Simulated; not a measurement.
# Collinear magnetic orders of TiCl3, part 2 of 3

Aim: find out whether TiCl3 carries moments, and which collinear order costs least.

Plane-wave spin-polarised DFT; first run at PBEsol with U = 3 eV on Ti d; each input names its own settings.

So far, largest site moment (μB): step 2 (start 1: ferro ++) 0.825; step 3 (run 2 (antiferro +−)) 0.810; step 4 (start 3: antiferro q=(0,1/2,1/2) +−+−) 0.819.

In doubt: warnings of the run leave room for a lower electronic state (steps 6, 9), so energies may not be the lowest and differences between runs may mislead.

### 5. Run 4 (antiferro q=(0,1/2,1/2) +−−+)

Level of this step: PBEsol with U = 3 eV on Ti d; plane-wave spin-polarised DFT, collinear, default PAW files, self-consistent single point.

The shells start from the occupation matrices of the lowest run so far, in the hope that the orders share one orbital state.

The cell is doubled to 16 atoms to hold this order.

Input file input.yaml:

```yaml
crystal:
  lattice:
    - [6.1384767305, 0.0, 0.0]
    - [-6.1384767304, 10.6321535782, 0.0]
    - [-3.0692383652, 5.3160767891, 6.350038]
  atoms:
    - { symbol: Ti, position: [0.66666667, 0.166666665, 0.0], spin: 1.0 }
    - { symbol: Ti, position: [0.66666667, 0.666666665, 0.0], spin: -1.0 }
    - { symbol: Ti, position: [0.33333333, 0.333333335, 0.0], spin: -1.0 }
    - { symbol: Ti, position: [0.33333333, 0.833333335, 0.0], spin: 1.0 }
    - { symbol: Cl, position: [0.64304, 0.9324845, 0.778071] }
    - { symbol: Cl, position: [0.64304, 0.4324845, 0.778071] }
    - { symbol: Cl, position: [0.35696, 0.0675155, 0.221929] }
    - { symbol: Cl, position: [0.35696, 0.5675155, 0.221929] }
    - { symbol: Cl, position: [0.0, 0.7894445, 0.778071] }
    - { symbol: Cl, position: [0.0, 0.2894445, 0.778071] }
    - { symbol: Cl, position: [0.35696, 0.6109645, 0.778071] }
    - { symbol: Cl, position: [0.35696, 0.1109645, 0.778071] }
    - { symbol: Cl, position: [0.64304, 0.8890355, 0.221929] }
    - { symbol: Cl, position: [0.64304, 0.3890355, 0.221929] }
    - { symbol: Cl, position: [0.0, 0.2105555, 0.221929] }
    - { symbol: Cl, position: [0.0, 0.7105555, 0.221929] }
magnetization:
  spin_polarized: true
kpoints:
  mp_grid: { grid: [5, 5, 5] }
hamiltonian:
  xc: pbesol
  hubbard:
    occupation_matrices:
      a0_more:
        matrix:
          - [0.9798, 0.0, 0.0, 0.0, 0.0]
          - [0.0, 0.2028, 0.0, 0.0758, 0.0]
          - [0.0, 0.0, 0.2028, 0.0, -0.0758]
          - [0.0, 0.0758, 0.0, 0.1666, 0.0]
          - [0.0, 0.0, -0.0758, 0.0, 0.1666]
      a0_less:
        matrix:
          - [0.0641, 0.0, 0.0, 0.0, 0.0]
          - [0.0, 0.1767, 0.0, 0.0696, 0.0]
          - [0.0, 0.0, 0.1767, 0.0, -0.0696]
          - [0.0, 0.0696, 0.0, 0.1423, 0.0]
          - [0.0, 0.0, -0.0696, 0.0, 0.1423]
      a1_more:
        matrix:
          - [0.9798, 0.0, 0.0, 0.0, 0.0]
          - [0.0, 0.2028, 0.0, 0.0758, 0.0]
          - [0.0, 0.0, 0.2028, 0.0, -0.0758]
          - [0.0, 0.0758, 0.0, 0.1666, 0.0]
          - [0.0, 0.0, -0.0758, 0.0, 0.1666]
      a1_less:
        matrix:
          - [0.0641, 0.0, 0.0, 0.0, 0.0]
          - [0.0, 0.1767, 0.0, 0.0696, 0.0]
          - [0.0, 0.0, 0.1767, 0.0, -0.0696]
          - [0.0, 0.0696, 0.0, 0.1423, 0.0]
          - [0.0, 0.0, -0.0696, 0.0, 0.1423]
    sites:
      - { site: 0, l: d, u_eff: 3.0, starting_ns: [{ spin: up, occupation_matrix: a0_more }, { spin: down, occupation_matrix: a0_less }] }
      - { site: 1, l: d, u_eff: 3.0, starting_ns: [{ spin: up, occupation_matrix: a0_less }, { spin: down, occupation_matrix: a0_more }] }
      - { site: 2, l: d, u_eff: 3.0, starting_ns: [{ spin: up, occupation_matrix: a1_less }, { spin: down, occupation_matrix: a1_more }] }
      - { site: 3, l: d, u_eff: 3.0, starting_ns: [{ spin: up, occupation_matrix: a1_more }, { spin: down, occupation_matrix: a1_less }] }
    projectors: ortho-atomic
scf:
  occupations: { method: fermi_dirac, width: 0.1 }
  lower_state_search: "off"
checkpoint:
  write: ground.run
  compress: false
  write_wavefunctions: false
  write_every: 100000
```

Command:

```console
$ dft run input.yaml --threads 4 --pin off --max-ram 8192MiB --backend cpu --events-out ev --progress --plain --runs-dir out
```

Numbers of over 12 decimals in the logs are rounded to 6 here.

What it wrote:

```text
Engine: dft, aarch64-unknown-linux-gnu
Pseudopotentials: kind: paw
Pseudopotential: Ti, paw, valence charge 12, recommended cutoff 420 eV (normal), Ti.paw
Pseudopotential: Cl, paw, valence charge 7, recommended cutoff 420 eV (normal), Cl.paw
Functional definition: PBEsol
  exchange = pbesol_x
  correlation = pbesol_c
Crystal: 16 atoms, lattice volume = 414.437 Å³
Basis set: ecut = 420 eV, 8123 PW (Γ)
Bands: 84, of which v1, the nominal top of the filled ones, is band 66 counted from 1 (65 counted from 0)
Symmetry: 4 space group operations
[...]
SCF iter  53: F=—  HF=-22642.811818 eV  |F-HF|=—  |Δ(HF+E_count)|=   2.39e-4  Δρ=4.98e-5 (↑4.98e-5 ↓4.98e-5)  dr2=3.04e-5  dr2_m=2.39e-6  M=0.000 μB ∫|m|=4.370 μB  ethr=5.30e-10  ⟨swp⟩=5.2  Hψ=20000  notcnv=0
SCF iter  54: F=—  HF=-22642.814516 eV  |F-HF|=—  |Δ(HF+E_count)|=   2.70e-3  Δρ=1.32e-4 (↑1.32e-4 ↓1.32e-4)  dr2=2.23e-4  dr2_m=1.25e-5  M=0.000 μB ∫|m|=4.394 μB  ethr=5.30e-10  ⟨swp⟩=5.6  Hψ=17948  notcnv=0
SCF iter  55: F=—  HF=-22642.814458 eV  |F-HF|=—  |Δ(HF+E_count)|=   5.86e-5  Δρ=3.45e-5 (↑3.45e-5 ↓3.45e-5)  dr2=2.22e-5  dr2_m=1.07e-6  M=0.000 μB ∫|m|=4.394 μB  ethr=5.30e-10  ⟨swp⟩=2.9  Hψ=13573  notcnv=0
```

It took 6.5 min on 4 threads of Arm Neoverse V1, shared host; peak memory 4.4 GiB.

Residual by cycle:

cycle, log10 residual and a bar from the least value:
```
        1        2.2 ##############################
        6       -0.8 ###################
       11       -3.9 ########
       16       -6.0 
       21       -6.1 
       26       -5.6 ##
       30       -5.9 #
       35       -5.3 ###
       40       -4.7 #####
       45       -4.5 #####
       50       -4.3 #######
       55       -4.7 #####
```

The run was cut off at its time limit.

After 55 cycles the residual stands at 2.2e-5.

### 6. Start 5: antiferro q=(0,1/2,0) +−−+

A self-consistent run from these starting moments shows which magnetic state they lead to.

To compare like with like, the orbital state of the lowest run so far is carried over.

The cell is doubled to 16 atoms to hold this order.

This run holds the same structure in another cell (c 8.832 → 6.350 Å, α 46.0 → 90.0°, β 110.3 → 90.0°).

input.yaml, the sections that differ from step 5:

```yaml
crystal:
  lattice:
    - [6.1384767305, 0.0, 0.0]
    - [-6.1384767304, 10.6321535782, 0.0]
    - [0.0, 0.0, 6.350038]
  atoms:
    - { symbol: Ti, position: [0.66666667, 0.166666665, 0.0], spin: 1.0 }
    - { symbol: Ti, position: [0.66666667, 0.666666665, 0.0], spin: -1.0 }
    - { symbol: Ti, position: [0.33333333, 0.333333335, 0.0], spin: -1.0 }
    - { symbol: Ti, position: [0.33333333, 0.833333335, 0.0], spin: 1.0 }
    - { symbol: Cl, position: [0.64304, 0.32152, 0.778071] }
    - { symbol: Cl, position: [0.64304, 0.82152, 0.778071] }
    - { symbol: Cl, position: [0.35696, 0.17848, 0.221929] }
    - { symbol: Cl, position: [0.35696, 0.67848, 0.221929] }
    - { symbol: Cl, position: [0.0, 0.17848, 0.778071] }
    - { symbol: Cl, position: [0.0, 0.67848, 0.778071] }
    - { symbol: Cl, position: [0.35696, 0.0, 0.778071] }
    - { symbol: Cl, position: [0.35696, 0.5, 0.778071] }
    - { symbol: Cl, position: [0.64304, 0.0, 0.221929] }
    - { symbol: Cl, position: [0.64304, 0.5, 0.221929] }
    - { symbol: Cl, position: [0.0, 0.32152, 0.221929] }
    - { symbol: Cl, position: [0.0, 0.82152, 0.221929] }
kpoints:
  mp_grid: { grid: [6, 3, 4] }
# magnetization, hamiltonian, scf, checkpoint: as in step 5
```

What it wrote:

```text
[...]
Crystal: 16 atoms, lattice volume = 414.437 Å³
Basis set: ecut = 420 eV, 8095 PW (Γ)
Bands: 84, of which v1, the nominal top of the filled ones, is band 66 counted from 1 (65 counted from 0)
Symmetry: 4 space group operations
[...]
k-points: 28 of 72
[...]
Starting moments: Σ|m| = 4 μB on 4 of 16 sites
[...]
Free energy (F): -22642.810364 eV
[...]
Internal energy: -22642.810123 eV  (E = F + TS)
E sigma→0 (E₀):  -22642.810244 eV
Entropy (-TS):   -0.000241 eV (-0.015 meV/atom)
Fermi energy:    4.031685 eV
[...]
--- Specified on-site occupations, and those of the state reported ---
  electrons in the specified blocks: 9.6828 specified, 9.6788 found
[...]
Occupation matrices written to <dir>
[key lines of the parts left out:]
SCF converged after 43 iterations
Magnetization: 0.0000 μB (66.0000 up, 66.0000 down)
```

Wall time 1.7 min (4 threads); peak memory 2.2 GiB; 6.8 min of CPU time.

The run ends antiferromagnetic, with moments up to 0.814 μB, 1.04 meV an atom above the first run in free energy.

### 7. Run 6 (antiferro q=(0,0,1/2) +−+−)

The shells start from the occupation matrices of the lowest run so far, in the hope that the orders share one orbital state.

This order needs a doubled cell of 16 atoms.

This run holds the same structure in another cell (b 12.277 → 6.138 Å, c 6.350 → 12.700 Å).

Input file input.yaml:

```yaml
crystal:
  lattice:
    - [6.1384767305, 0.0, 0.0]
    - [-3.0692383652, 5.3160767891, 0.0]
    - [0.0, 0.0, 12.700076]
  atoms:
    - { symbol: Ti, position: [0.66666667, 0.33333333, 0.0], spin: 1.0 }
    - { symbol: Ti, position: [0.66666667, 0.33333333, 0.5], spin: -1.0 }
    - { symbol: Ti, position: [0.33333333, 0.66666667, 0.0], spin: 1.0 }
    - { symbol: Ti, position: [0.33333333, 0.66666667, 0.5], spin: -1.0 }
    - { symbol: Cl, position: [0.64304, 0.64304, 0.3890355] }
    - { symbol: Cl, position: [0.64304, 0.64304, 0.8890355] }
    - { symbol: Cl, position: [0.35696, 0.35696, 0.1109645] }
    - { symbol: Cl, position: [0.35696, 0.35696, 0.6109645] }
    - { symbol: Cl, position: [0.0, 0.35696, 0.3890355] }
    - { symbol: Cl, position: [0.0, 0.35696, 0.8890355] }
    - { symbol: Cl, position: [0.35696, 0.0, 0.3890355] }
    - { symbol: Cl, position: [0.35696, 0.0, 0.8890355] }
    - { symbol: Cl, position: [0.64304, 0.0, 0.1109645] }
    - { symbol: Cl, position: [0.64304, 0.0, 0.6109645] }
    - { symbol: Cl, position: [0.0, 0.64304, 0.1109645] }
    - { symbol: Cl, position: [0.0, 0.64304, 0.6109645] }
magnetization:
  spin_polarized: true
kpoints:
  mp_grid: { grid: [6, 6, 2] }
hamiltonian:
  xc: pbesol
  hubbard:
    occupation_matrices:
      a0_more:
        matrix:
          - [0.9798, 0.0, 0.0, 0.0, 0.0]
          - [0.0, 0.2028, 0.0, 0.0758, 0.0]
          - [0.0, 0.0, 0.2028, 0.0, -0.0758]
          - [0.0, 0.0758, 0.0, 0.1666, 0.0]
          - [0.0, 0.0, -0.0758, 0.0, 0.1666]
      a0_less:
        matrix:
          - [0.0641, 0.0, 0.0, 0.0, 0.0]
          - [0.0, 0.1767, 0.0, 0.0696, 0.0]
          - [0.0, 0.0, 0.1767, 0.0, -0.0696]
          - [0.0, 0.0696, 0.0, 0.1423, 0.0]
          - [0.0, 0.0, -0.0696, 0.0, 0.1423]
      a1_more:
        matrix:
          - [0.9798, 0.0, 0.0, 0.0, 0.0]
          - [0.0, 0.2028, 0.0, 0.0758, 0.0]
          - [0.0, 0.0, 0.2028, 0.0, -0.0758]
          - [0.0, 0.0758, 0.0, 0.1666, 0.0]
          - [0.0, 0.0, -0.0758, 0.0, 0.1666]
      a1_less:
        matrix:
          - [0.0641, 0.0, 0.0, 0.0, 0.0]
          - [0.0, 0.1767, 0.0, 0.0696, 0.0]
          - [0.0, 0.0, 0.1767, 0.0, -0.0696]
          - [0.0, 0.0696, 0.0, 0.1423, 0.0]
          - [0.0, 0.0, -0.0696, 0.0, 0.1423]
    sites:
      - { site: 0, l: d, u_eff: 3.0, starting_ns: [{ spin: up, occupation_matrix: a0_more }, { spin: down, occupation_matrix: a0_less }] }
      - { site: 1, l: d, u_eff: 3.0, starting_ns: [{ spin: up, occupation_matrix: a0_less }, { spin: down, occupation_matrix: a0_more }] }
      - { site: 2, l: d, u_eff: 3.0, starting_ns: [{ spin: up, occupation_matrix: a1_more }, { spin: down, occupation_matrix: a1_less }] }
      - { site: 3, l: d, u_eff: 3.0, starting_ns: [{ spin: up, occupation_matrix: a1_less }, { spin: down, occupation_matrix: a1_more }] }
    projectors: ortho-atomic
scf:
  occupations: { method: fermi_dirac, width: 0.1 }
  lower_state_search: "off"
checkpoint:
  write: ground.run
  compress: false
  write_wavefunctions: false
  write_every: 100000
```

What it wrote:

```text
[...]
Crystal: 16 atoms, lattice volume = 414.437 Å³
Basis set: ecut = 420 eV, 8161 PW (Γ)
Bands: 84, of which v1, the nominal top of the filled ones, is band 66 counted from 1 (65 counted from 0)
Symmetry: 12 space group operations
[...]
k-points: 14 of 72
[...]
Starting moments: Σ|m| = 4 μB on 4 of 16 sites
[...]
Free energy (F): -22642.827315 eV
[...]
Internal energy: -22642.827082 eV  (E = F + TS)
E sigma→0 (E₀):  -22642.827199 eV
Entropy (-TS):   -0.000233 eV (-0.015 meV/atom)
Fermi energy:    4.030800 eV
[...]
--- Specified on-site occupations, and those of the state reported ---
  electrons in the specified blocks: 9.6828 specified, 9.6831 found
[...]
Occupation matrices written to <dir>
[key lines of the parts left out:]
SCF converged after 12 iterations
Magnetization: 0.0000 μB (66.0000 up, 66.0000 down)
```

Wall time 11 s (4 threads); peak memory 1.6 GiB.

The run ends antiferromagnetic, with moments up to 0.824 μB.

### 8. Start 7: ferro ++

The same order again, its shells started from the orbital state of the lowest run.

Input file input.yaml:

```yaml
crystal:
  lattice:
    - [6.1384767305, 0.0, 0.0]
    - [-3.0692383652, 5.3160767891, 0.0]
    - [0.0, 0.0, 6.350038]
  atoms:
    - { symbol: Ti, position: [0.66666667, 0.33333333, 0.0], spin: 1.0 }
    - { symbol: Ti, position: [0.33333333, 0.66666667, 0.0], spin: 1.0 }
    - { symbol: Cl, position: [0.64304, 0.64304, 0.778071] }
    - { symbol: Cl, position: [0.35696, 0.35696, 0.221929] }
    - { symbol: Cl, position: [0.0, 0.35696, 0.778071] }
    - { symbol: Cl, position: [0.35696, 0.0, 0.778071] }
    - { symbol: Cl, position: [0.64304, 0.0, 0.221929] }
    - { symbol: Cl, position: [0.0, 0.64304, 0.221929] }
magnetization:
  spin_polarized: true
kpoints:
  mp_grid: { grid: [6, 6, 4] }
hamiltonian:
  xc: pbesol
  hubbard:
    occupation_matrices:
      a0_more:
        matrix:
          - [0.9798, 0.0, 0.0, 0.0, 0.0]
          - [0.0, 0.2028, 0.0, 0.0758, 0.0]
          - [0.0, 0.0, 0.2028, 0.0, -0.0758]
          - [0.0, 0.0758, 0.0, 0.1665, 0.0]
          - [0.0, 0.0, -0.0758, 0.0, 0.1665]
      a0_less:
        matrix:
          - [0.0642, 0.0, 0.0, 0.0, 0.0]
          - [0.0, 0.1768, 0.0, 0.0697, 0.0]
          - [0.0, 0.0, 0.1768, 0.0, -0.0697]
          - [0.0, 0.0697, 0.0, 0.1424, 0.0]
          - [0.0, 0.0, -0.0697, 0.0, 0.1424]
      a1_more:
        matrix:
          - [0.9798, 0.0, 0.0, 0.0, 0.0]
          - [0.0, 0.2028, 0.0, 0.0758, 0.0]
          - [0.0, 0.0, 0.2028, 0.0, -0.0758]
          - [0.0, 0.0758, 0.0, 0.1665, 0.0]
          - [0.0, 0.0, -0.0758, 0.0, 0.1665]
      a1_less:
        matrix:
          - [0.0642, 0.0, 0.0, 0.0, 0.0]
          - [0.0, 0.1768, 0.0, 0.0697, 0.0]
          - [0.0, 0.0, 0.1768, 0.0, -0.0697]
          - [0.0, 0.0697, 0.0, 0.1424, 0.0]
          - [0.0, 0.0, -0.0697, 0.0, 0.1424]
    sites:
      - { site: 0, l: d, u_eff: 3.0, starting_ns: [{ spin: up, occupation_matrix: a0_more }, { spin: down, occupation_matrix: a0_less }] }
      - { site: 1, l: d, u_eff: 3.0, starting_ns: [{ spin: up, occupation_matrix: a1_more }, { spin: down, occupation_matrix: a1_less }] }
    projectors: ortho-atomic
scf:
  occupations: { method: fermi_dirac, width: 0.1 }
  lower_state_search: "off"
checkpoint:
  write: ground.run
  compress: false
  write_wavefunctions: false
  write_every: 100000
```

What it wrote:

```text
[...]
Crystal: 8 atoms, lattice volume = 207.218 Å³
Basis set: ecut = 420 eV, 4071 PW (Γ)
Bands: 42, of which v1, the nominal top of the filled ones, is band 33 counted from 1 (32 counted from 0)
Symmetry: 12 space group operations
[...]
k-points: 24 of 144
[...]
Starting moments: Σ|m| = 2 μB on 2 of 8 sites
[...]
Free energy (F): -11321.413472 eV
[...]
Internal energy: -11321.413347 eV  (E = F + TS)
E sigma→0 (E₀):  -11321.413409 eV
Entropy (-TS):   -0.000125 eV (-0.016 meV/atom)
Fermi energy:    4.037497 eV
[...]
--- Specified on-site occupations, and those of the state reported ---
  electrons in the specified blocks: 4.8420 specified, 4.8416 found
[...]
Occupation matrices written to <dir>
[key lines of the parts left out:]
SCF converged after 12 iterations
Magnetization: 2.0000 μB (34.0000 up, 32.0000 down)
```

Wall time 8.6 s (4 threads); peak memory 0.79 GiB.

The run ends ferromagnetic, with moments up to 0.825 μB.

It ends on the same state as the earlier run of this order.

### 9. Order 8, typed as antiferro q=(0,1/2,1/2) +−+−

The same order again, its shells started from the orbital state of the lowest run.

Input file input.yaml:

```yaml
crystal:
  lattice:
    - [6.1384767305, 0.0, 0.0]
    - [-6.1384767304, 10.6321535782, 0.0]
    - [-3.0692383652, 5.3160767891, 6.350038]
  atoms:
    - { symbol: Ti, position: [0.66666667, 0.166666665, 0.0], spin: 1.0 }
    - { symbol: Ti, position: [0.66666667, 0.666666665, 0.0], spin: -1.0 }
    - { symbol: Ti, position: [0.33333333, 0.333333335, 0.0], spin: 1.0 }
    - { symbol: Ti, position: [0.33333333, 0.833333335, 0.0], spin: -1.0 }
    - { symbol: Cl, position: [0.64304, 0.9324845, 0.778071] }
    - { symbol: Cl, position: [0.64304, 0.4324845, 0.778071] }
    - { symbol: Cl, position: [0.35696, 0.0675155, 0.221929] }
    - { symbol: Cl, position: [0.35696, 0.5675155, 0.221929] }
    - { symbol: Cl, position: [0.0, 0.7894445, 0.778071] }
    - { symbol: Cl, position: [0.0, 0.2894445, 0.778071] }
    - { symbol: Cl, position: [0.35696, 0.6109645, 0.778071] }
    - { symbol: Cl, position: [0.35696, 0.1109645, 0.778071] }
    - { symbol: Cl, position: [0.64304, 0.8890355, 0.221929] }
    - { symbol: Cl, position: [0.64304, 0.3890355, 0.221929] }
    - { symbol: Cl, position: [0.0, 0.2105555, 0.221929] }
    - { symbol: Cl, position: [0.0, 0.7105555, 0.221929] }
magnetization:
  spin_polarized: true
kpoints:
  mp_grid: { grid: [5, 5, 5] }
hamiltonian:
  xc: pbesol
  hubbard:
    occupation_matrices:
      a0_more:
        matrix:
          - [0.9798, 0.0, 0.0, 0.0, 0.0]
          - [0.0, 0.2028, 0.0, 0.0758, 0.0]
          - [0.0, 0.0, 0.2028, 0.0, -0.0758]
          - [0.0, 0.0758, 0.0, 0.1665, 0.0]
          - [0.0, 0.0, -0.0758, 0.0, 0.1665]
      a0_less:
        matrix:
          - [0.0642, 0.0, 0.0, 0.0, 0.0]
          - [0.0, 0.1768, 0.0, 0.0697, 0.0]
          - [0.0, 0.0, 0.1768, 0.0, -0.0697]
          - [0.0, 0.0697, 0.0, 0.1424, 0.0]
          - [0.0, 0.0, -0.0697, 0.0, 0.1424]
      a1_more:
        matrix:
          - [0.9798, 0.0, 0.0, 0.0, 0.0]
          - [0.0, 0.2028, 0.0, 0.0758, 0.0]
          - [0.0, 0.0, 0.2028, 0.0, -0.0758]
          - [0.0, 0.0758, 0.0, 0.1665, 0.0]
          - [0.0, 0.0, -0.0758, 0.0, 0.1665]
      a1_less:
        matrix:
          - [0.0642, 0.0, 0.0, 0.0, 0.0]
          - [0.0, 0.1768, 0.0, 0.0697, 0.0]
          - [0.0, 0.0, 0.1768, 0.0, -0.0697]
          - [0.0, 0.0697, 0.0, 0.1424, 0.0]
          - [0.0, 0.0, -0.0697, 0.0, 0.1424]
    sites:
      - { site: 0, l: d, u_eff: 3.0, starting_ns: [{ spin: up, occupation_matrix: a0_more }, { spin: down, occupation_matrix: a0_less }] }
      - { site: 1, l: d, u_eff: 3.0, starting_ns: [{ spin: up, occupation_matrix: a0_less }, { spin: down, occupation_matrix: a0_more }] }
      - { site: 2, l: d, u_eff: 3.0, starting_ns: [{ spin: up, occupation_matrix: a1_more }, { spin: down, occupation_matrix: a1_less }] }
      - { site: 3, l: d, u_eff: 3.0, starting_ns: [{ spin: up, occupation_matrix: a1_less }, { spin: down, occupation_matrix: a1_more }] }
    projectors: ortho-atomic
scf:
  occupations: { method: fermi_dirac, width: 0.1 }
  lower_state_search: "off"
checkpoint:
  write: ground.run
  compress: false
  write_wavefunctions: false
  write_every: 100000
```

What it wrote:

```text
[...]
Crystal: 16 atoms, lattice volume = 414.437 Å³
Basis set: ecut = 420 eV, 8123 PW (Γ)
Bands: 84, of which v1, the nominal top of the filled ones, is band 66 counted from 1 (65 counted from 0)
Symmetry: 4 space group operations
[...]
k-points: 39 of 125
[...]
Starting moments: Σ|m| = 4 μB on 4 of 16 sites
[...]
Free energy (F): -22642.818623 eV
[...]
Internal energy: -22642.818396 eV  (E = F + TS)
E sigma→0 (E₀):  -22642.818510 eV
Entropy (-TS):   -0.000227 eV (-0.014 meV/atom)
Fermi energy:    4.029388 eV
[...]
--- Specified on-site occupations, and those of the state reported ---
  electrons in the specified blocks: 9.6840 specified, 9.6808 found
[...]
Occupation matrices written to <dir>
[key lines of the parts left out:]
SCF converged after 35 iterations
Magnetization: 0.0000 μB (66.0000 up, 66.0000 down)
```

It took 1.9 min on 4 threads; peak memory 2.7 GiB.

The run ends antiferromagnetic, with moments up to 0.819 μB, 0.520 meV an atom above the first run in free energy.

It ends on the same state as the earlier run of this order.

(Part 2 of 3 ends here.)

[Logs and program files are shortened in this print: banners, set-up blocks, solver, clock and traceback lines can be left out without a mark of their own.]

[Logs are printed without paths, hosts, clocks, repeated set-up lines and the standing remarks that a program may print on its own settings, such as how far it seeks lower states.]

[Hosts, paths, dates, database ids (printed as entryN), source tags and the programs' standing remarks are cut or masked in the printed files.]

[Where a cell is said to come from a database of computed structures, the database is the Materials Project.]
